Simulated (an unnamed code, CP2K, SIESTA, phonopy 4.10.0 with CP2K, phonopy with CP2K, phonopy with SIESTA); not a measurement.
# ZrO2 (P4_2/nmc): zone-centre modes from displaced atoms, part 3 of 4

Wanted: relaxed cell and Γ modes of ZrO2 (P4_2/nmc), from more than one program.

unnamed code; DFT LDA, scalar-relativistic, plane waves, PAW (first level; the others are named where they enter).

So far, highest optical zone-centre mode (no LO-TO term) (cm⁻¹): step 5 (linear response in the unnamed code) 661.

## (9) Force constants by phonopy, CP2K LDA DZVP-MOLOPT-SR-GTH

Level of this step: DFT LDA, Gaussian and plane waves, DZVP-MOLOPT-SR-GTH basis, GTH pseudopotentials (phonopy 4.10.0 with CP2K).

Forces over shifts give the constants, symmetry fills in the rest, and the drift of the forces is removed so that the acoustic modes vanish at Γ.

File phonons.py:

```python
import numpy as np
import phonopy

ph = phonopy.load('phonopy_disp.yaml', produce_fc=False, is_nac=False)
f = np.load('forces.npy')
ph.forces = f - f.mean(axis=1, keepdims=True)
ph.produce_force_constants()
ph.symmetrize_force_constants()
ph.run_qpoints([[0, 0, 0]])
print('THz', np.round(ph.qpoints.frequencies[0], 3))
ph.set_irreps([0, 0, 0], degeneracy_tolerance=0.05)
ph.show_irreps()
```

Run with:

```bash
$ python phonons.py
```

Output:

```text
THz [-0.     0.     0.     4.29   4.29   4.546  4.546  8.07   9.755 10.15
 13.252 13.252 14.004 14.004 18.101 19.544 19.544 19.941]

-------------------------------
  Irreducible representations
-------------------------------
q-point: [0. 0. 0.]
Point group: 4/mmm
Point group at q-point: 4/mmm

Original rotation matrices:

     1         2         3         4         5         6
 --------  --------  --------  --------  --------  --------
  1  0  0   0 -1  0  -1  0  0   0  1  0   1  0  0   0 -1  0
  0  1  0   1  0  0   0 -1  0  -1  0  0   0 -1  0  -1  0  0
  0  0  1   0  0  1   0  0  1   0  0  1   0  0 -1   0  0 -1

     7         8         9        10        11        12
 --------  --------  --------  --------  --------  --------
 -1  0  0   0  1  0  -1  0  0   0  1  0   1  0  0   0 -1  0
  0  1  0   1  0  0   0 -1  0  -1  0  0   0  1  0   1  0  0
  0  0 -1   0  0 -1   0  0 -1   0  0 -1   0  0 -1   0  0 -1

    13        14        15        16
 --------  --------  --------  --------
 -1  0  0   0  1  0   1  0  0   0 -1  0
  0  1  0   1  0  0   0 -1  0  -1  0  0
  0  0  1   0  0  1   0  0  1   0  0  1

Transformation matrix:

 1.000  0.000  0.000
 0.000  1.000  0.000
 0.000  0.000  1.000

Rotation matrices after transformation matrix:

     E        C4        C2        C4        C2'      C2''
 --------  --------  --------  --------  --------  --------
  1  0  0   0 -1  0  -1  0  0   0  1  0   1  0  0   0 -1  0
  0  1  0   1  0  0   0 -1  0  -1  0  0   0 -1  0  -1  0  0
  0  0  1   0  0  1   0  0  1   0  0  1   0  0 -1   0  0 -1

    C2'      C2''        i        S4        sgh       S4
 --------  --------  --------  --------  --------  --------
 -1  0  0   0  1  0  -1  0  0   0  1  0   1  0  0   0 -1  0
  0  1  0   1  0  0   0 -1  0  -1  0  0   0  1  0   1  0  0
  0  0 -1   0  0 -1   0  0 -1   0  0 -1   0  0 -1   0  0 -1

    sgv       sgd       sgv       sgd
 --------  --------  --------  --------
 -1  0  0   0  1  0   1  0  0   0 -1  0
  0  1  0   1  0  0   0 -1  0  -1  0  0
  0  0  1   0  0  1   0  0  1   0  0  1

Character table:

  1 (  -0.000): Not found. Try adjusting tolerance value in IRREPS.
    ( 3,   0.0) ( 1,   0.0) ( 1, 180.0) ( 1,   0.0) ( 1, 180.0) ( 1, 180.0)
    ( 1, 180.0) ( 1, 180.0) ( 3, 180.0) ( 1, 180.0) ( 1,   0.0) ( 1, 180.0)
    ( 1,   0.0) ( 1,   0.0) ( 1,   0.0) ( 1,   0.0)

  4 (   4.290): Eg
    ( 2,   0.0) ( 0,   0.0) ( 2, 180.0) ( 0,   0.0) ( 0,   0.0) ( 0,   0.0)
    ( 0,   0.0) ( 0,   0.0) ( 2,   0.0) ( 0,   0.0) ( 2, 180.0) ( 0,   0.0)
    ( 0,   0.0) ( 0,   0.0) ( 0,   0.0) ( 0,   0.0)

  6 (   4.546): Eu
    ( 2,   0.0) ( 0,   0.0) ( 2, 180.0) ( 0,   0.0) ( 0,   0.0) ( 0,   0.0)
    ( 0,   0.0) ( 0,   0.0) ( 2, 180.0) ( 0,   0.0) ( 2,   0.0) ( 0,   0.0)
    ( 0,   0.0) ( 0,   0.0) ( 0,   0.0) ( 0,   0.0)

  8 (   8.070): A1g
    ( 1,   0.0) ( 1,   0.0) ( 1,   0.0) ( 1,   0.0) ( 1,   0.0) ( 1,   0.0)
    ( 1,   0.0) ( 1,   0.0) ( 1,   0.0) ( 1,   0.0) ( 1,   0.0) ( 1,   0.0)
    ( 1,   0.0) ( 1,   0.0) ( 1,   0.0) ( 1,   0.0)

  9 (   9.755): B1g
    ( 1,   0.0) ( 1, 180.0) ( 1,   0.0) ( 1, 180.0) ( 1,   0.0) ( 1, 180.0)
    ( 1,   0.0) ( 1, 180.0) ( 1,   0.0) ( 1, 180.0) ( 1,   0.0) ( 1, 180.0)
    ( 1,   0.0) ( 1, 180.0) ( 1,   0.0) ( 1, 180.0)

 10 (  10.150): A2u
    ( 1,   0.0) ( 1,   0.0) ( 1,   0.0) ( 1,   0.0) ( 1, 180.0) ( 1, 180.0)
    ( 1, 180.0) ( 1, 180.0) ( 1, 180.0) ( 1, 180.0) ( 1, 180.0) ( 1, 180.0)
    ( 1,   0.0) ( 1,   0.0) ( 1,   0.0) ( 1,   0.0)

 11 (  13.252): Eu
    ( 2,   0.0) ( 0,   0.0) ( 2, 180.0) ( 0,   0.0) ( 0,   0.0) ( 0,   0.0)
    ( 0,   0.0) ( 0,   0.0) ( 2, 180.0) ( 0,   0.0) ( 2,   0.0) ( 0,   0.0)
    ( 0,   0.0) ( 0,   0.0) ( 0,   0.0) ( 0,   0.0)

 13 (  14.004): Eg
    ( 2,   0.0) ( 0,   0.0) ( 2, 180.0) ( 0,   0.0) ( 0,   0.0) ( 0,   0.0)
    ( 0,   0.0) ( 0,   0.0) ( 2,   0.0) ( 0,   0.0) ( 2, 180.0) ( 0,   0.0)
    ( 0,   0.0) ( 0,   0.0) ( 0,   0.0) ( 0,   0.0)

 15 (  18.101): B1g
    ( 1,   0.0) ( 1, 180.0) ( 1,   0.0) ( 1, 180.0) ( 1,   0.0) ( 1, 180.0)
    ( 1,   0.0) ( 1, 180.0) ( 1,   0.0) ( 1, 180.0) ( 1,   0.0) ( 1, 180.0)
    ( 1,   0.0) ( 1, 180.0) ( 1,   0.0) ( 1, 180.0)

 16 (  19.544): Eg
    ( 2,   0.0) ( 0,   0.0) ( 2, 180.0) ( 0,   0.0) ( 0,   0.0) ( 0,   0.0)
    ( 0,   0.0) ( 0,   0.0) ( 2,   0.0) ( 0,   0.0) ( 2, 180.0) ( 0,   0.0)
    ( 0,   0.0) ( 0,   0.0) ( 0,   0.0) ( 0,   0.0)

 18 (  19.941): B2u
    ( 1,   0.0) ( 1, 180.0) ( 1,   0.0) ( 1, 180.0) ( 1, 180.0) ( 1,   0.0)
    ( 1, 180.0) ( 1,   0.0) ( 1, 180.0) ( 1,   0.0) ( 1, 180.0) ( 1,   0.0)
    ( 1,   0.0) ( 1, 180.0) ( 1,   0.0) ( 1, 180.0)
```

Numbers from this step:

```
highest optical zone-centre mode (no LO-TO term) : 665.2 cm⁻¹
lowest optical zone-centre mode                  : 143.1 cm⁻¹
```

No LO-TO term; unit eigenvectors of the mass-weighted matrix. The modes at Γ (shares of kinetic energy by element, %):

| mode | frequency (cm⁻¹) | Zr % | O % |
| --- | --- | --- | --- |
| 1 | 0.0 | 74 | 26 |
| 2 | 0.0 | 74 | 26 |
| 3 | 0.0 | 74 | 26 |
| 4 | 143.1 | 98 | 2 |
| 5 | 143.1 | 98 | 2 |
| 6 | 151.6 | 14 | 86 |
| 7 | 151.6 | 14 | 86 |
| 8 | 269.2 | 0 | 100 |
| 9 | 325.4 | 92 | 8 |
| 10 | 338.6 | 26 | 74 |
| 11 | 442.0 | 12 | 88 |
| 12 | 442.0 | 12 | 88 |
| 13 | 467.1 | 1 | 99 |
| 14 | 467.1 | 1 | 99 |
| 15 | 603.8 | 8 | 92 |
| 16 | 651.9 | 2 | 98 |
| 17 | 651.9 | 2 | 98 |
| 18 | 665.2 | 0 | 100 |

The highest optical mode goes from 661 cm⁻¹ in the first level to 665 cm⁻¹ in the same cell.

## (10) The two compared: unnamed-code LDA and CP2K LDA DZVP-MOLOPT-SR-GTH 1200

Modes are matched by rank at each shared wavevector, so modes of unlike symmetry can be paired where their order differs.

Worked out from the results:

* root-mean-square difference: 4.38 cm⁻¹
* largest difference: 6.92 cm⁻¹

The 12 of 15 modes that differ most. Frequencies side by side:

| q (reciprocal lattice) | mode | unnamed-code LDA (cm⁻¹) | CP2K LDA DZVP-MOLOPT-SR-GTH 1200 (cm⁻¹) |
| --- | --- | --- | --- |
| 0 0 0 | 6 | 144.7 | 151.6 |
| 0 0 0 | 7 | 144.7 | 151.6 |
| 0 0 0 | 8 | 266.3 | 269.2 |
| 0 0 0 | 9 | 322.1 | 325.4 |
| 0 0 0 | 10 | 333.7 | 338.6 |
| 0 0 0 | 11 | 440.9 | 442 |
| 0 0 0 | 13 | 461.7 | 467.1 |
| 0 0 0 | 14 | 461.7 | 467.1 |
| 0 0 0 | 15 | 598.3 | 603.8 |
| 0 0 0 | 16 | 647.6 | 651.9 |
| 0 0 0 | 17 | 647.6 | 651.9 |
| 0 0 0 | 18 | 660.9 | 665.2 |

The largest difference on the solved modes is 6.9 cm⁻¹, 1.0 % of the first level's highest frequency, between 145 and 152 cm⁻¹ as paired by rank.

## (11) Relaxing the atoms, SIESTA LDA SZP

The cell is kept, and the atoms are brought to rest at this level, so that the force constants belong to its own geometry. Strictly confined atomic orbitals (SZP) keep the basis small; forces then carry an error of the basis and a ripple from the real-space grid.

This step: DFT LDA, numerical atomic orbitals (SZP), PseudoDojo norm-conserving pseudopotentials converted to PSML (SIESTA 5.4.2).

File relax.py:

```python
import os
import numpy as np
from ase.io import read, write
from ase.units import Rydberg
from ase.calculators.siesta import Siesta
from ase.calculators.siesta.parameters import Species
from ase.constraints import FixSymmetry
from ase.optimize import BFGS

def calculator(label):
    return Siesta(label='siesta', directory=label, command='mpirun -n 4 siesta < PREFIX.fdf > PREFIX.out', xc='PW92', basis_set='SZP',
                  energy_shift=0.02 * Rydberg, mesh_cutoff=800 * Rydberg, spin='non-polarized', pseudo_path=os.path.abspath('pseudo'), symlink_pseudos=True,
                  species=[Species(symbol=e, basis_set='SZP', pseudopotential=e + '.psml') for e in ['Zr', 'O']],
                  fdf_arguments={'kgrid.MonkhorstPack': ['6 0 0 0.0', '0 6 0 0.0', '0 0 4 0.0'], 'SCF.DM.Tolerance': 1e-6, 'MaxSCFIterations': 200, 'SCF.MustConverge': True,
                                 'ElectronicTemperature': '0.01 eV', 'SCF.Mixer.Weight': 0.2, 'SCF.Mixer.History': 8, 'Diag.ParallelOverK': True,
                                 'Grid.CellSampling': ['0.5 0.5 0.0', '0.5 0.0 0.5', '0.0 0.5 0.5']})

atoms = read('POSCAR')
atoms.set_constraint(FixSymmetry(atoms, symprec=1e-3))
atoms.calc = calculator('relax')
opt = BFGS(atoms, trajectory='relax.traj')
if not opt.run(fmax=0.002, steps=80):
    raise RuntimeError('relaxation not converged')
print('cell', atoms.cell.cellpar().round(4), 'volume per atom', round(atoms.get_volume() / len(atoms), 4))
```

File POSCAR:

```
Zr O 
 1.0000000000000000
     3.5574333990168809   -0.0000000000000000    0.0000000000000000
    -0.0000000000000000    3.5574333990168809   -0.0000000000000000
     0.0000000000000000   -0.0000000000000000    5.1108732459790298
 Zr  O  
   2   4
Direct
  0.0000000000000000 -0.0000000000000000  0.0000000000000000
  0.5000000000000000  0.5000000000000000  0.5000000000000000
 -0.0000000000000000  0.5000000000000000  0.2070840162989497
 -0.0000000000000000  0.5000000000000000  0.7070840162989498
  0.5000000000000000 -0.0000000000000000  0.2929159837010503
  0.5000000000000000  0.0000000000000000  0.7929159837010502
```

Run with:

```bash
$ python relax.py
```

Output:

```text
[clock times left out]
Step          Energy          fmax
BFGS:    0    -4562.299009        0.216932
BFGS:    1    -4562.301600        0.200585
BFGS:    2    -4562.318266        0.030865
BFGS:    3    -4562.318733        0.002898
BFGS:    4    -4562.318738        0.000756
cell [ 3.5574  3.5574  5.1109 90.     90.     90.    ] volume per atom 10.78
```

Relaxation path:

| step | energy less that of the first step (eV) | largest force (eV/Å) |
| --- | --- | --- |
| 1 | 0.0000 | 0.2169 |
| 2 | -0.0026 | 0.2006 |
| 3 | -0.0193 | 0.0309 |
| 4 | -0.0197 | 0.0029 |
| 5 | -0.0197 | 0.0008 |

The atoms that moved most (Å):

| atom | dx | dy | dz | length |
| --- | --- | --- | --- | --- |
| O3 | 0.000 | 0.000 | 0.049 | 0.049 |
| O5 | 0.000 | 0.000 | -0.049 | 0.049 |
| O6 | 0.000 | 0.000 | -0.049 | 0.049 |
| O4 | 0.000 | 0.000 | 0.049 | 0.049 |

Final coordinates:

```cif
data_structure
_symmetry_space_group_name_H-M 'P 1'
_symmetry_Int_Tables_number 1
_cell_length_a 3.5574
_cell_length_b 3.5574
_cell_length_c 5.1109
_cell_angle_alpha 90.000
_cell_angle_beta 90.000
_cell_angle_gamma 90.000
_cell_volume 64.68
loop_
_atom_site_label
_atom_site_type_symbol
_atom_site_fract_x
_atom_site_fract_y
_atom_site_fract_z
_atom_site_occupancy
Zr1 Zr 0.00000 0.00000 0.00000 1
Zr2 Zr 0.50000 0.50000 0.50000 1
O3 O 0.00000 0.50000 0.21662 1
O4 O 0.00000 0.50000 0.71662 1
O5 O 0.50000 0.00000 0.28338 1
O6 O 0.50000 0.00000 0.78338 1
```

The free energy falls by 3.3 meV an atom, and the optimiser's largest gradient ends at 7.6e-4 eV/Å.

## (12) Forces on displaced atoms, SIESTA LDA SZP

File forces.py:

```python
import os
import numpy as np
from ase.io import read, write
from ase.units import Rydberg
from ase.calculators.siesta import Siesta
from ase.calculators.siesta.parameters import Species
from glob import glob

def calculator(label):
    return Siesta(label='siesta', directory=label, command='mpirun -n 4 siesta < PREFIX.fdf > PREFIX.out', xc='PW92', basis_set='SZP',
                  energy_shift=0.02 * Rydberg, mesh_cutoff=800 * Rydberg, spin='non-polarized', pseudo_path=os.path.abspath('pseudo'), symlink_pseudos=True,
                  species=[Species(symbol=e, basis_set='SZP', pseudopotential=e + '.psml') for e in ['Zr', 'O']],
                  fdf_arguments={'kgrid.MonkhorstPack': ['6 0 0 0.0', '0 6 0 0.0', '0 0 4 0.0'], 'SCF.DM.Tolerance': 1e-6, 'MaxSCFIterations': 200, 'SCF.MustConverge': True,
                                 'ElectronicTemperature': '0.01 eV', 'SCF.Mixer.Weight': 0.2, 'SCF.Mixer.History': 8, 'Diag.ParallelOverK': True,
                                 'Grid.CellSampling': ['0.5 0.5 0.0', '0.5 0.0 0.5', '0.0 0.5 0.5']})

forces = []
for name in sorted(glob('POSCAR-*')):
    atoms = read(name, format='vasp')
    atoms.calc = calculator(name.replace('POSCAR', 'disp'))
    forces.append(atoms.get_forces())
    print(name, 'energy', round(atoms.get_potential_energy(), 6), 'eV  largest force', round(float(abs(forces[-1]).max()), 5), 'eV/A', flush=True)
np.save('forces.npy', np.array(forces))
```

File POSCAR:

```
Zr O 
 1.0000000000000000
     3.5574333999999994    0.0000000000000000    0.0000000000000000
     0.0000000000000000    3.5574333999999994    0.0000000000000000
     0.0000000000000000    0.0000000000000000    5.1108732000000003
 Zr  O  
   2   4
Direct
  0.0000000000000000  0.0000000000000000  0.0000000000000000
  0.5000000000000000  0.5000000000000000  0.5000000000000000
  0.0000000000000000  0.5000000000000000  0.2166239000000000
  0.0000000000000000  0.5000000000000000  0.7166239000000000
  0.5000000000000000  0.0000000000000000  0.2833761000000000
  0.5000000000000000  0.0000000000000000  0.7833761000000000
```

File displace.py:

```python
import phonopy
from phonopy.interface.calculator import read_crystal_structure, write_supercells_with_displacements

cell, info = read_crystal_structure('POSCAR', interface_mode='vasp')
ph = phonopy.Phonopy(cell, supercell_matrix=[1, 1, 1], primitive_matrix='P')
ph.generate_displacements(distance=0.02)
write_supercells_with_displacements('vasp', ph.supercell, ph.supercells_with_displacements)
ph.save('phonopy_disp.yaml')
print(len(ph.supercells_with_displacements), 'displaced supercells of', len(ph.supercell), 'atoms')
```

Run with:

```bash
$ python displace.py
$ python forces.py
```

Output:

```text
POSCAR-001 energy -4562.31442 eV  largest force 0.45694 eV/A
POSCAR-002 energy -4562.314355 eV  largest force 0.46073 eV/A
POSCAR-003 energy -4562.316013 eV  largest force 0.19983 eV/A
POSCAR-004 energy -4562.315929 eV  largest force 0.20591 eV/A
```

Numbers from this step:

| Quantity | Value |
| --- | --- |
| net force left over, by displaced cell | 2.20e-4, 3.00e-5, 9.80e-4, 0.00101 eV/Å |

The largest force components lie between 0.20 and 0.46 eV/Å.

(Continued in part 4 of 4.)

[Host names and launcher messages were left out of these logs when they were recorded.]

[Logs are printed without paths, hosts, clocks, repeated set-up lines and the standing remarks that a program may print on its own settings, such as how far it seeks lower states.]

[Hosts, paths, dates, database ids (printed as entryN), source tags and the programs' standing remarks are cut or masked in the printed files.]
